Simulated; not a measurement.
# GaP: what the settings do to the optical spectrum

Settings are changed, step by step, from a base run on GaP.

Method: DFT, PBE, plane-wave PAW, default files, scalar-relativistic, independent-particle optical response without local fields.

Report form: the programs' logs are mostly left out.

### 1. The starting structure

Symmetry: F-43m, No. 216, cubic system. Conventional cell: a = 5.451 Å, b = 5.451 Å, c = 5.451 Å, α = 90.00°, β = 90.00°, γ = 90.00°. Ga has 4 P at 2.36 Å nearest. Nearest to P lie 4 Ga at 2.36 Å. Farther neighbours are not listed.

Coordinates:

```cif
data_structure
_symmetry_space_group_name_H-M 'F-43m'
_symmetry_Int_Tables_number 216
_cell_length_a 5.4505
_cell_length_b 5.4505
_cell_length_c 5.4505
_cell_angle_alpha 90.000
_cell_angle_beta 90.000
_cell_angle_gamma 90.000
_cell_volume 161.92
loop_
_atom_site_label
_atom_site_type_symbol
_atom_site_symmetry_multiplicity
_atom_site_Wyckoff_symbol
_atom_site_fract_x
_atom_site_fract_y
_atom_site_fract_z
_atom_site_occupancy
Ga1 Ga 4 a 0.00000 0.00000 0.00000 1
P1 P 4 c 0.25000 0.25000 0.25000 1
```

### 2. Spectrum

With the density converged, the vertical transitions are summed over the zone.

input.yaml

```yaml
crystal:
  lattice:
    - [0.0, 2.72525, 2.72525]
    - [2.72525, 0.0, 2.72525]
    - [2.72525, 2.72525, 0.0]
  atoms:
    - { symbol: Ga, position: [0.0, 0.0, 0.0] }
    - { symbol: P, position: [0.75, 0.75, 0.75] }
kpoints:
  mp_grid: { grid: [7, 7, 7] }
scf:
  occupations: { method: fixed }
hamiltonian:
  xc: pbe
  pseudopotentials: { kind: paw }
output:
  optics:
    e_range: [0, 22]
    de: 0.05
    sigma: 0.2
    nscf_kmesh: { grid: [12, 12, 12] }
    bands: { spectra_wanted_up_to: 22 }
```

Started as:

```bash
$ dft run input.yaml --threads 4 --pin off --max-ram 8192MiB --backend cpu --events-out ev --progress --plain --runs-dir out
```

Wall time 8.3 s (4 threads of Arm Neoverse V1, shared host); peak memory 0.58 GiB; 31 s of CPU time.

Read-outs, printed or worked out from the files:

```
electronic dielectric constant ε∞, mean over x, y and z (by symmetry where fewer were run)                                                          : 10.90
absorption onset, first axis (α over 10⁴ cm⁻¹, or the direct gap if that lies higher)                                                               : 1.903 eV
main peak of Im epsilon, first axis                                                                                                                 : 4.480 eV
centre of weight of the strongest loss peak in the window                                                                                           : 15.97 eV
photocurrent from vertical transitions in a film 500 nm thick on a perfect mirror (two passes), AM1.5G, no front reflection, all carriers collected : 16.75 mA/cm²
least direct gap on the mesh                                                                                                                        : 1.828 eV
bands summed                                                                                                                                        : 34
spectra valid up to                                                                                                                                 : 33.75 eV
program's estimate of the k-sum error in Im epsilon                                                                                                 : 0.09 %
electrons in the f-sum                                                                                                                              : 9.008
```

The Im ε, any direction has structure finer than the step of the table below, so its rows give means over 1 eV, whole bins alone (the curve runs from 0 to 22 eV). Peaks (eV: height): 4.5: 34.1.

Im ε, any direction against photon energy; means over each step:

```tsv
photon energy (eV)	Im ε, any direction
1	1.6e-4
2	0.692
3	9.86
4	19.7
5	17.9
6	10.1
7	4.73
8	2.72
9	2.16
10	1.42
11	0.906
12	0.612
13	0.437
14	0.323
15	0.226
16	0.191
17	0.230
18	0.193
19	0.225
20	0.199
21	0.149
```

### 3. Sum at the mesh points, 11×11×11

Without k·p interpolation the sum runs over the mesh points alone, as most programs do it; it is cheaper and noisier.

Edit input.yaml of step 2 so:

```diff
@@ -20,3 +20,4 @@
     sigma: 0.2
-    nscf_kmesh: { grid: [12, 12, 12] }
+    nscf_kmesh: { grid: [11, 11, 11] }
+    kdotp_interpolation: "off"
     bands: { spectra_wanted_up_to: 22 }
```

Elapsed: 3.5 s, on 4 threads; peak memory 0.36 GiB; 12 s of CPU time.

Read-outs, printed or worked out from the files:

```
electronic dielectric constant ε∞, mean over x, y and z (by symmetry where fewer were run) : 11.07
centre of weight of the strongest loss peak in the window                                  : 16.05 eV
bands summed                                                                               : 31
spectra valid up to                                                                        : 28.90 eV
electrons in the f-sum                                                                     : 8.827
```

The sum runs over mesh points 0.18 Å⁻¹ apart with no interpolation, so peaks are partly noise of the mesh and static values carry its error.

The Im ε has structure finer than the step of the table below, so its rows give means over 0.5 eV, whole bins alone (the curve runs from 0 to 22 eV). Peaks (eV: height): base run 4.50: 34.1; sum at the mesh points, 11×11×11 2.80: 13.1, 4.40: 39.4, 5.25: 23.4.

The runs together. Im ε against photon energy; means over each step:

```tsv
photon energy (eV)	base run	sum at the mesh points, 11×11×11
1.0	0	0
1.5	0.0203	0.215
2.0	0.605	0.624
2.5	2.93	5.01
3.0	11.8	10.2
3.5	11.6	12.0
4.0	18.1	18.5
4.5	29.8	28.1
5.0	15.5	15.2
5.5	12.2	16.2
6.0	10.4	7.85
6.5	6.60	6.17
7.0	4.63	5.23
7.5	3.38	3.54
8.0	2.64	2.78
8.5	2.53	2.41
9.0	2.16	1.80
9.5	1.65	2.05
10.0	1.46	1.21
10.5	1.12	1.29
11.0	0.902	0.774
11.5	0.726	0.751
12.0	0.600	0.667
12.5	0.537	0.471
13.0	0.430	0.471
13.5	0.362	0.379
14.0	0.324	0.260
14.5	0.277	0.272
15.0	0.227	0.277
15.5	0.185	0.201
16.0	0.189	0.171
16.5	0.208	0.191
17.0	0.229	0.201
17.5	0.235	0.271
18.0	0.181	0.186
18.5	0.198	0.206
19.0	0.245	0.213
19.5	0.195	0.206
20.0	0.203	0.196
20.5	0.192	0.207
21.0	0.147	0.140
21.5	0.119	0.131
```

ε∞ goes from 10.9 to 11.1, the least direct gap stays at 1.83 eV and the centre of weight of the strongest loss peak goes from 16.0 to 16.1 eV, in 42 % of the base run's time.

### 4. Norm-conserving files

Norm-conserving potentials need a higher cutoff and treat the core region otherwise than PAW, so they check the potentials.

This step: DFT, PBE, plane waves, norm-conserving files, scalar-relativistic, independent-particle optical response without local fields.

input.yaml, the sections that differ from step 3:

```yaml
hamiltonian:
  xc: pbe
  pseudopotentials: { kind: nc }
output:
  optics:
    e_range: [0, 22]
    de: 0.05
    sigma: 0.2
    nscf_kmesh: { grid: [12, 12, 12] }
    bands: { spectra_wanted_up_to: 22 }
# crystal, kpoints, scf: as in step 3
```

The job ended after 20 s (4 threads; peak memory 0.79 GiB).

This step gave:

- electronic dielectric constant ε∞, mean over x, y and z (by symmetry where fewer were run): 10.96
- absorption onset, first axis (α over 10⁴ cm⁻¹, or the direct gap if that lies higher): 1.892 eV
- main peak of Im epsilon, first axis: 4.479 eV
- centre of weight of the strongest loss peak in the window: 15.58 eV
- photocurrent from vertical transitions in a film 500 nm thick on a perfect mirror (two passes), AM1.5G, no front reflection, all carriers collected: 17.04 mA/cm²
- least direct gap on the mesh: 1.816 eV
- bands summed: 34
- spectra valid up to: 33.76 eV
- electrons in the f-sum: 9.815

The Im ε has structure finer than the step of the table below, so its rows give means over 1 eV, whole bins alone (the curve runs from 0 to 22 eV). Peaks (eV: height): base run 4.5: 34.1; norm-conserving files 4.5: 34.0.

The runs together. Table of Im ε by photon energy; means over each step:

```tsv
photon energy (eV)	base run	norm-conserving files
1	1.6e-4	2.0e-4
2	0.692	0.713
3	9.86	9.88
4	19.7	19.6
5	17.9	17.9
6	10.1	10.1
7	4.73	4.74
8	2.72	2.73
9	2.16	2.17
10	1.42	1.43
11	0.906	0.913
12	0.612	0.617
13	0.437	0.443
14	0.323	0.327
15	0.226	0.229
16	0.191	0.195
17	0.230	0.264
18	0.193	0.231
19	0.225	0.320
20	0.199	0.282
21	0.149	0.215
```

ε∞ goes from 10.9 to 11.0, the least direct gap goes from 1.83 to 1.82 eV, the onset goes from 1.90 to 1.89 eV and the main peak stays at 4.48 eV, at 2.4 times the base run's time.

### 5. Cost and result

Times are for 4 threads of Arm Neoverse V1, shared host. The series side by side:

```tsv
no.	run	electronic dielectric constant ε∞, mean over x, y and z (by symmetry where fewer were run)	centre of weight of the strongest loss peak in the window (eV)	least direct gap on the mesh (eV)	time	memory (GiB)
1	spectrum	10.90	15.97	1.828	8.3 s	0.58
2	sum at the mesh points, 11×11×11 (k not converged)	11.07	16.05	1.828	3.5 s	0.36
3	norm-conserving files	10.96	15.58	1.816	20 s	0.79
```

### 6. Summary of results

```json
{"electronic dielectric constant ε∞, mean over x, y and z (by symmetry where fewer were run) (independent particles)": "10.9", "absorption onset, first axis (α over 10⁴ cm⁻¹, or the direct gap if that lies higher)": "1.90 eV", "main peak of Im epsilon, first axis": "4.48 eV", "centre of weight of the strongest loss peak in the window, first axis": "16.0 eV", "photocurrent from vertical transitions in a film 500 nm thick on a perfect mirror (two passes), AM1.5G, no front reflection, all carriers collected": "16.8 mA/cm²"}
```

**Reading.** ε∞ moves most in “sum at the mesh points, 11×11×11” (+2 %). It changes by under 1 % in “norm-conserving files”. The absorption coefficient passes 10⁴ cm⁻¹ at 1.90 eV, inside the visible range. Across the runs of step 5 the electronic dielectric constant ε∞, mean over x, y and z (by symmetry where fewer were run) runs from 10.90 (spectrum) to 11.07 (sum at the mesh points, 11×11×11 (k not converged)), while the wall time spans a factor of 5.8. Excitons and phonon-assisted transitions are missing, and so are local fields; PBE gaps are as a rule too small, which pulls the onset down and ε∞ up. In the base run ε includes the program's bounded estimate of what the bands above those summed add.

[Logs are printed without paths, hosts, clocks, repeated set-up lines and the standing remarks that a program may print on its own settings, such as how far it seeks lower states.]

[Hosts, paths, dates, database ids (printed as entryN), source tags and the programs' standing remarks are cut or masked in the printed files.]
